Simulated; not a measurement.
**Cost against accuracy in the optics of Al2O3 (Corundum)**

Aim: to see which settings the spectrum of Al2O3 (Corundum) depends on, and what each costs.

Method: DFT, PBE, plane-wave PAW, default files, scalar-relativistic, independent-particle optical response without local fields.

**Measured values to reproduce.**

“Measurement of optical constants of TiN and TiN/Ti/TiN multilayer films for microwave kinetic inductance photon-number-resolving detectors” (2018, arxiv:1802.06737) reports for Al2O3, corundum, by spectrophotometer reflectance and transmittance with transfer-matrix analysis (500 um thick double-side polished bare wafer, 300 K): refractive index (n, approximately wavelength independent over 400-2000 nm, normal …) 1.75 [single wavelength-independent value for 400-2000 nm, dispersion neglected; derived from R …].

Most raw output is cut from this account.

**1. The starting structure**

Symmetry: R-3c, No. 167, trigonal system. Conventional cell: a = 4.760 Å, b = 4.760 Å, c = 12.996 Å, α = 90.00°, β = 90.00°, γ = 120.00°. Al has 6 O at 1.85 to 1.97 Å nearest. Nearest to O lie 4 Al at 1.85 to 1.97 Å. Farther neighbours and most contacts between anions are not listed.

**2. Spectrum**

With the density converged, the vertical transitions are summed over the zone.

File input.yaml:

```yaml
crystal:
  lattice:
    - [2.38025, 1.3742379782, 4.3318666667]
    - [-2.38025, 1.3742379782, 4.3318666667]
    - [0.0, -2.7484759565, 4.3318666667]
  atoms:
    - { symbol: Al, position: [0.85216, 0.85216, 0.85216] }
    - { symbol: Al, position: [0.64784, 0.64784, 0.64784] }
    - { symbol: Al, position: [0.14784, 0.14784, 0.14784] }
    - { symbol: Al, position: [0.35216, 0.35216, 0.35216] }
    - { symbol: O, position: [0.05668, 0.75, 0.44332] }
    - { symbol: O, position: [0.75, 0.44332, 0.05668] }
    - { symbol: O, position: [0.44332, 0.05668, 0.75] }
    - { symbol: O, position: [0.94332, 0.25, 0.55668] }
    - { symbol: O, position: [0.25, 0.55668, 0.94332] }
    - { symbol: O, position: [0.55668, 0.94332, 0.25] }
kpoints:
  mp_grid: { grid: [6, 6, 6] }
scf:
  occupations: { method: fixed }
hamiltonian:
  xc: pbe
  pseudopotentials: { kind: paw }
output:
  optics:
    e_range: [0, 12]
    de: 0.05
    sigma: 0.1
    nscf_kmesh: { grid: [6, 6, 6] }
    bands: { spectra_wanted_up_to: 12 }
```

On the command line:

```
$ dft run input.yaml --threads 8 --pin off --max-ram 16384MiB --backend cpu --events-out ev --progress --plain --runs-dir out
```

Wall time 9.3 s (8 threads of Arm Neoverse V2, shared host); peak memory 1.2 GiB.

Numbers from this step:

* electronic dielectric constant ε∞, mean over x, y and z (by symmetry where fewer were run): 3.311
* absorption onset, first axis (α over 10⁴ cm⁻¹, or the direct gap if that lies higher): 6.238 eV
* main peak of Im epsilon, first axis: 11.24 eV
* least direct gap on the mesh: 6.217 eV
* bands summed: 50
* spectra valid up to: 20.02 eV
* program's estimate of the k-sum error in Im epsilon: 0.13 %
* electrons in the f-sum: 26.13

Im ε against photon energy; read off at these points:

| photon energy (eV) | E ∥ x or y | E ∥ z |
| --- | --- | --- |
| 6.000 | 1.1e-5 | 1.1e-4 |
| 6.250 | 0.0792 | 0.127 |
| 6.500 | 0.380 | 0.391 |
| 6.750 | 0.500 | 0.519 |
| 7.000 | 0.594 | 0.618 |
| 7.250 | 0.676 | 0.703 |
| 7.500 | 0.749 | 0.772 |
| 7.750 | 0.845 | 0.842 |
| 8.000 | 0.931 | 0.907 |
| 8.250 | 1.01 | 0.977 |
| 8.500 | 1.09 | 1.05 |
| 8.750 | 1.18 | 1.13 |
| 9.000 | 1.29 | 1.22 |
| 9.250 | 1.44 | 1.34 |
| 9.500 | 1.69 | 1.53 |
| 9.750 | 2.74 | 1.93 |
| 10.000 | 2.89 | 3.12 |
| 10.250 | 2.84 | 3.84 |
| 10.500 | 4.09 | 3.95 |
| 10.750 | 4.74 | 4.52 |
| 11.000 | 5.25 | 4.84 |
| 11.200 | 6.17 | 5.19 |
| 11.250 | 6.20 | 5.13 |
| 11.500 | 5.95 | 4.89 |
| 11.750 | 4.93 | 4.35 |
| 12.000 | 5.00 | 3.87 |

The Im ε (E ∥ x or y) has its highest peak at 11.2 eV. 

**3. Functional r2SCAN**

r2SCAN is a meta-GGA; through the kinetic-energy density it tends to open gaps somewhat over a GGA.

This step: DFT, r2SCAN, plane-wave PAW, default files, scalar-relativistic, independent-particle optical response without local fields.

Edit input.yaml of step 2 so:

```diff
@@ -21,3 +21,3 @@
 hamiltonian:
-  xc: pbe
+  xc: r2scan
   pseudopotentials: { kind: paw }
```

The job ended after 17 s (8 threads; peak memory 1.5 GiB; 2.2 min of CPU time).

Numbers from this step:

| Item | Value |
| --- | --- |
| electronic dielectric constant ε∞, mean over x, y and z (by symmetry where fewer were run) | 3.045 |
| absorption onset, first axis (α over 10⁴ cm⁻¹, or the direct gap if that lies higher) | 7.149 eV |
| least direct gap on the mesh | 7.114 eV |
| spectra valid up to | 21.32 eV |
| program's estimate of the k-sum error in Im epsilon | 0.14 % |
| electrons in the f-sum | 27.18 |

The Im ε, E ∥ x or y has structure finer than the step of the table below, so its rows give means over 0.5 eV, whole bins alone (the curve runs from 0 to 12 eV). Peaks (eV: height): base run 11.25: 6.20.

The runs together, line E ∥ x or y. Table of Im ε, E ∥ x or y by photon energy; means over each step:

| photon energy (eV) | base run | functional r2SCAN |
| --- | --- | --- |
| 5.5 | 0 | 0 |
| 6.0 | 0.00790 | 0 |
| 6.5 | 0.348 | 0 |
| 7.0 | 0.593 | 0.0293 |
| 7.5 | 0.755 | 0.364 |
| 8.0 | 0.930 | 0.551 |
| 8.5 | 1.09 | 0.696 |
| 9.0 | 1.30 | 0.852 |
| 9.5 | 1.85 | 1.00 |
| 10.0 | 2.87 | 1.19 |
| 10.5 | 3.92 | 1.69 |
| 11.0 | 5.40 | 2.61 |
| 11.5 | 5.77 | 3.57 |

ε∞ goes from 3.31 to 3.05, the least direct gap goes from 6.22 to 7.11 eV and the onset goes from 6.24 to 7.15 eV, at 1.8 times the base run's time.

**4. Functional LDA**

The cell stays as it is, so only the potential changes with the functional.

This step: DFT, LDA, plane-wave PAW, default files, scalar-relativistic, independent-particle optical response without local fields.

Edit input.yaml of step 3 so:

```diff
@@ -21,3 +21,3 @@
 hamiltonian:
-  xc: r2scan
+  xc: lda
   pseudopotentials: { kind: paw }
```

Run time: 9.6 s. Hardware: 8 threads; peak memory 1.1 GiB; 71 s of CPU time.

Read-outs, printed or worked out from the files:

* electronic dielectric constant ε∞, mean over x, y and z (by symmetry where fewer were run): 3.380
* absorption onset, first axis (α over 10⁴ cm⁻¹, or the direct gap if that lies higher): 6.176 eV
* main peak of Im epsilon, first axis: 11.10 eV
* least direct gap on the mesh: 6.160 eV
* spectra valid up to: 19.69 eV
* electrons in the f-sum: 26.15

The Im ε, E ∥ x or y has structure finer than the step of the table below, so its rows give means over 0.5 eV, whole bins alone (the curve runs from 0 to 12 eV). Peaks (eV: height): base run 11.25: 6.20; functional LDA 11.10: 6.45.

The runs together, line E ∥ x or y. Im ε, E ∥ x or y against photon energy; means over each step:

| photon energy (eV) | base run | functional LDA |
| --- | --- | --- |
| 5.5 | 0 | 0 |
| 6.0 | 0.00790 | 0.0236 |
| 6.5 | 0.348 | 0.407 |
| 7.0 | 0.593 | 0.632 |
| 7.5 | 0.755 | 0.799 |
| 8.0 | 0.930 | 0.980 |
| 8.5 | 1.09 | 1.16 |
| 9.0 | 1.30 | 1.41 |
| 9.5 | 1.85 | 2.40 |
| 10.0 | 2.87 | 3.08 |
| 10.5 | 3.92 | 4.73 |
| 11.0 | 5.40 | 6.12 |
| 11.5 | 5.77 | 5.46 |

ε∞ goes from 3.31 to 3.38, the least direct gap goes from 6.22 to 6.16 eV and the onset goes from 6.24 to 6.18 eV, at about the same cost.

**5. Functional PBEsol**

Against step 2, at the same geometry, the functional changes.

This step: DFT, PBEsol, plane-wave PAW, default files, scalar-relativistic, independent-particle optical response without local fields.

Edit input.yaml of step 4 so:

```diff
@@ -21,3 +21,3 @@
 hamiltonian:
-  xc: lda
+  xc: pbesol
   pseudopotentials: { kind: paw }
```

Total energies of two functionals don't compare.

Run time: 9.6 s. Hardware: 8 threads; peak memory 1.1 GiB.

Numbers from this step:

```
electronic dielectric constant ε∞, mean over x, y and z (by symmetry where fewer were run) : 3.372
absorption onset, first axis (α over 10⁴ cm⁻¹, or the direct gap if that lies higher)      : 6.132 eV
main peak of Im epsilon, first axis                                                        : 11.14 eV
least direct gap on the mesh                                                               : 6.113 eV
spectra valid up to                                                                        : 19.85 eV
electrons in the f-sum                                                                     : 26.25
```

The Im ε, E ∥ x or y has structure finer than the step of the table below, so its rows give means over 0.5 eV, whole bins alone (the curve runs from 0 to 12 eV). Peaks (eV: height): base run 11.25: 6.20; functional PBEsol 11.15: 6.37.

The runs together, line E ∥ x or y. Im ε, E ∥ x or y against photon energy; means over each step:

| photon energy (eV) | base run | functional PBEsol |
| --- | --- | --- |
| 5.5 | 0 | 0 |
| 6.0 | 0.00790 | 0.0418 |
| 6.5 | 0.348 | 0.435 |
| 7.0 | 0.593 | 0.644 |
| 7.5 | 0.755 | 0.809 |
| 8.0 | 0.930 | 0.984 |
| 8.5 | 1.09 | 1.16 |
| 9.0 | 1.30 | 1.40 |
| 9.5 | 1.85 | 2.30 |
| 10.0 | 2.87 | 3.03 |
| 10.5 | 3.92 | 4.55 |
| 11.0 | 5.40 | 5.90 |
| 11.5 | 5.77 | 5.51 |

ε∞ goes from 3.31 to 3.37, the least direct gap goes from 6.22 to 6.11 eV and the onset goes from 6.24 to 6.13 eV, at about the same cost.

**6. Static response with local fields, r2SCAN**

Perturbation theory gives the static response with local fields and the functional's kernel, and it needs no empty bands.

This step: DFT, r2SCAN, plane-wave PAW, default files, scalar-relativistic, static field response by perturbation theory with local fields.

Edit input.yaml of step 5 so:

```diff
@@ -21,10 +21,4 @@
 hamiltonian:
-  xc: pbesol
+  xc: r2scan
   pseudopotentials: { kind: paw }
-output:
-  optics:
-    e_range: [0, 12]
-    de: 0.05
-    sigma: 0.1
-    nscf_kmesh: { grid: [6, 6, 6] }
-    bands: { spectra_wanted_up_to: 12 }
+dielectric: {}
```

Elapsed: 29 s, on 8 threads; peak memory 1.9 GiB.

Read-outs, printed or worked out from the files:

| Quantity | Value |
| --- | --- |
| electronic dielectric constant ε∞, mean over x, y and z (by symmetry where fewer were run) | 3.059 |

ε∞ with local fields:

```
3.07 0.00 0.00
0.00 3.07 0.00
0.00 0.00 3.04
```

Diagonal elements. Born, by row:

| atom | Z*xx (e) | Z*yy (e) | Z*zz (e) |
| --- | --- | --- | --- |
| Al1 | 2.98 | 2.98 | 2.95 |
| Al2 | 2.98 | 2.98 | 2.95 |
| Al3 | 2.98 | 2.98 | 2.95 |
| Al4 | 2.98 | 2.98 | 2.95 |
| O5 | -1.938 | -2.036 | -1.967 |
| O6 | -1.938 | -2.036 | -1.967 |
| O7 | -2.085 | -1.889 | -1.967 |
| O8 | -1.938 | -2.036 | -1.967 |
| O9 | -1.938 | -2.036 | -1.967 |
| O10 | -2.085 | -1.889 | -1.967 |

The principal values of the ε∞ with local fields are 3.04, 3.07 and 3.07.

**7. Norm-conserving files**

Norm-conserving potentials need a higher cutoff and treat the core region otherwise than PAW, so they check the potentials.

This step: DFT, PBE, plane waves, norm-conserving files, scalar-relativistic, independent-particle optical response without local fields.

Edit input.yaml of step 6 so:

```diff
@@ -21,4 +21,10 @@
 hamiltonian:
-  xc: r2scan
-  pseudopotentials: { kind: paw }
-dielectric: {}
+  xc: pbe
+  pseudopotentials: { kind: nc }
+output:
+  optics:
+    e_range: [0, 12]
+    de: 0.05
+    sigma: 0.1
+    nscf_kmesh: { grid: [6, 6, 6] }
+    bands: { spectra_wanted_up_to: 12 }
```

The job ended after 28 s (8 threads; peak memory 2.1 GiB; 3.6 min of CPU time).

Read-outs, printed or worked out from the files:

* electronic dielectric constant ε∞, mean over x, y and z (by symmetry where fewer were run): 3.289
* absorption onset, first axis (α over 10⁴ cm⁻¹, or the direct gap if that lies higher): 6.260 eV
* main peak of Im epsilon, first axis: 11.24 eV
* least direct gap on the mesh: 6.238 eV
* bands summed: 51
* spectra valid up to: 20.74 eV
* program's estimate of the k-sum error in Im epsilon: 0.13 %
* electrons in the f-sum: 26.30

The runs together, line E ∥ x or y. Table of Im ε, E ∥ x or y by photon energy; read off at these points:

| photon energy (eV) | base run | norm-conserving files |
| --- | --- | --- |
| 6.00 | 1.1e-5 | 0 |
| 6.25 | 0.0792 | 0.0540 |
| 6.50 | 0.380 | 0.362 |
| 6.75 | 0.500 | 0.488 |
| 7.00 | 0.594 | 0.581 |
| 7.25 | 0.676 | 0.664 |
| 7.50 | 0.749 | 0.736 |
| 7.75 | 0.845 | 0.831 |
| 8.00 | 0.931 | 0.918 |
| 8.25 | 1.01 | 0.998 |
| 8.50 | 1.09 | 1.08 |
| 8.75 | 1.18 | 1.17 |
| 9.00 | 1.29 | 1.28 |
| 9.25 | 1.44 | 1.42 |
| 9.50 | 1.69 | 1.68 |
| 9.75 | 2.74 | 2.72 |
| 10.00 | 2.89 | 2.87 |
| 10.25 | 2.84 | 2.82 |
| 10.50 | 4.09 | 4.06 |
| 10.75 | 4.74 | 4.71 |
| 11.00 | 5.25 | 5.23 |
| 11.25 | 6.20 | 6.15 |
| 11.50 | 5.95 | 5.91 |
| 11.75 | 4.93 | 4.88 |
| 12.00 | 5.00 | 4.93 |

ε∞ goes from 3.31 to 3.29, the least direct gap goes from 6.22 to 6.24 eV and the onset goes from 6.24 to 6.26 eV, at 3.1 times the base run's time.

**8. The ladder**

Missteps, static runs and runs along another axis are left out of this table.

Times are for 8 threads of Arm Neoverse V2, shared host. The runs compared:

| no. | run | electronic dielectric constant ε∞, mean over x, y and z (by symmetry where fewer were run) | absorption onset, first axis (α over 10⁴ cm⁻¹, or the direct gap if that lies higher) (eV) | least direct gap on the mesh (eV) | time | memory (GiB) |
| --- | --- | --- | --- | --- | --- | --- |
| 1 | spectrum | 3.311 | 6.238 | 6.217 | 9.3 s | 1.2 |
| 2 | functional r2SCAN | 3.045 | 7.149 | 7.114 | 17 s | 1.5 |
| 3 | functional LDA | 3.380 | 6.176 | 6.160 | 9.6 s | 1.1 |
| 4 | functional PBEsol | 3.372 | 6.132 | 6.113 | 9.6 s | 1.1 |
| 5 | norm-conserving files | 3.289 | 6.260 | 6.238 | 28 s | 2.1 |

**9. Outcome**

```
electronic dielectric constant ε∞, mean over x, y and z (by symmetry where fewer were run) (independent particles)                     : 3.31
absorption onset, first axis (α over 10⁴ cm⁻¹, or the direct gap if that lies higher)                                                  : 6.24 eV
main peak of Im epsilon, first axis                                                                                                    : 11.2 eV
electronic dielectric constant ε∞, mean over x, y and z (by symmetry where fewer were run) (static response with local fields, r2SCAN) : 3.06
```

What this shows: ε∞ moves most in “functional r2SCAN” (-8 %), “functional LDA” (+2 %) and “functional PBEsol” (+2 %). It changes by under 1 % in “norm-conserving files”. The absorption coefficient passes 10⁴ cm⁻¹ at 6.24 eV, in the ultraviolet, so the visible is passed. Across the runs of step 8 the electronic dielectric constant ε∞, mean over x, y and z (by symmetry where fewer were run) runs from 3.05 (functional r2SCAN) to 3.38 (functional LDA), while the wall time spans a factor of 3.1. In the base spectrum excitons and phonon-assisted transitions are missing, and so are local fields; PBE gaps are as a rule too small, which pulls the onset down and ε∞ up. In the base run ε includes the program's bounded estimate of what the bands above those summed add.

Computed beside measured:

| quantity | measured | PBE, no local fields | r2SCAN, no local fields | LDA, no local fields | PBEsol, no local fields | PBE norm-conserving, no local fields |
| --- | --- | --- | --- | --- | --- | --- |
| refractive index (at 2000 nm) | 1.75 | 1.83 (+4.3 %) | 1.75 (-0.0 %) | 1.84 (+5.4 %) | 1.84 (+5.2 %) | 1.82 (+3.9 %) |

Measured values from arxiv:1802.06737 (2018).

**Verdict.** The refractive index is off by +4.3 % at PBE, no local fields: good agreement. Of the levels listed, nearest comes r2SCAN, no local fields (-0.0 %). No cell relaxation is part of this session.

[Logs are printed without paths, hosts, clocks, repeated set-up lines and the standing remarks that a program may print on its own settings, such as how far it seeks lower states.]

[Hosts, paths, dates, database ids (printed as entryN), source tags and the programs' standing remarks are cut or masked in the printed files.]
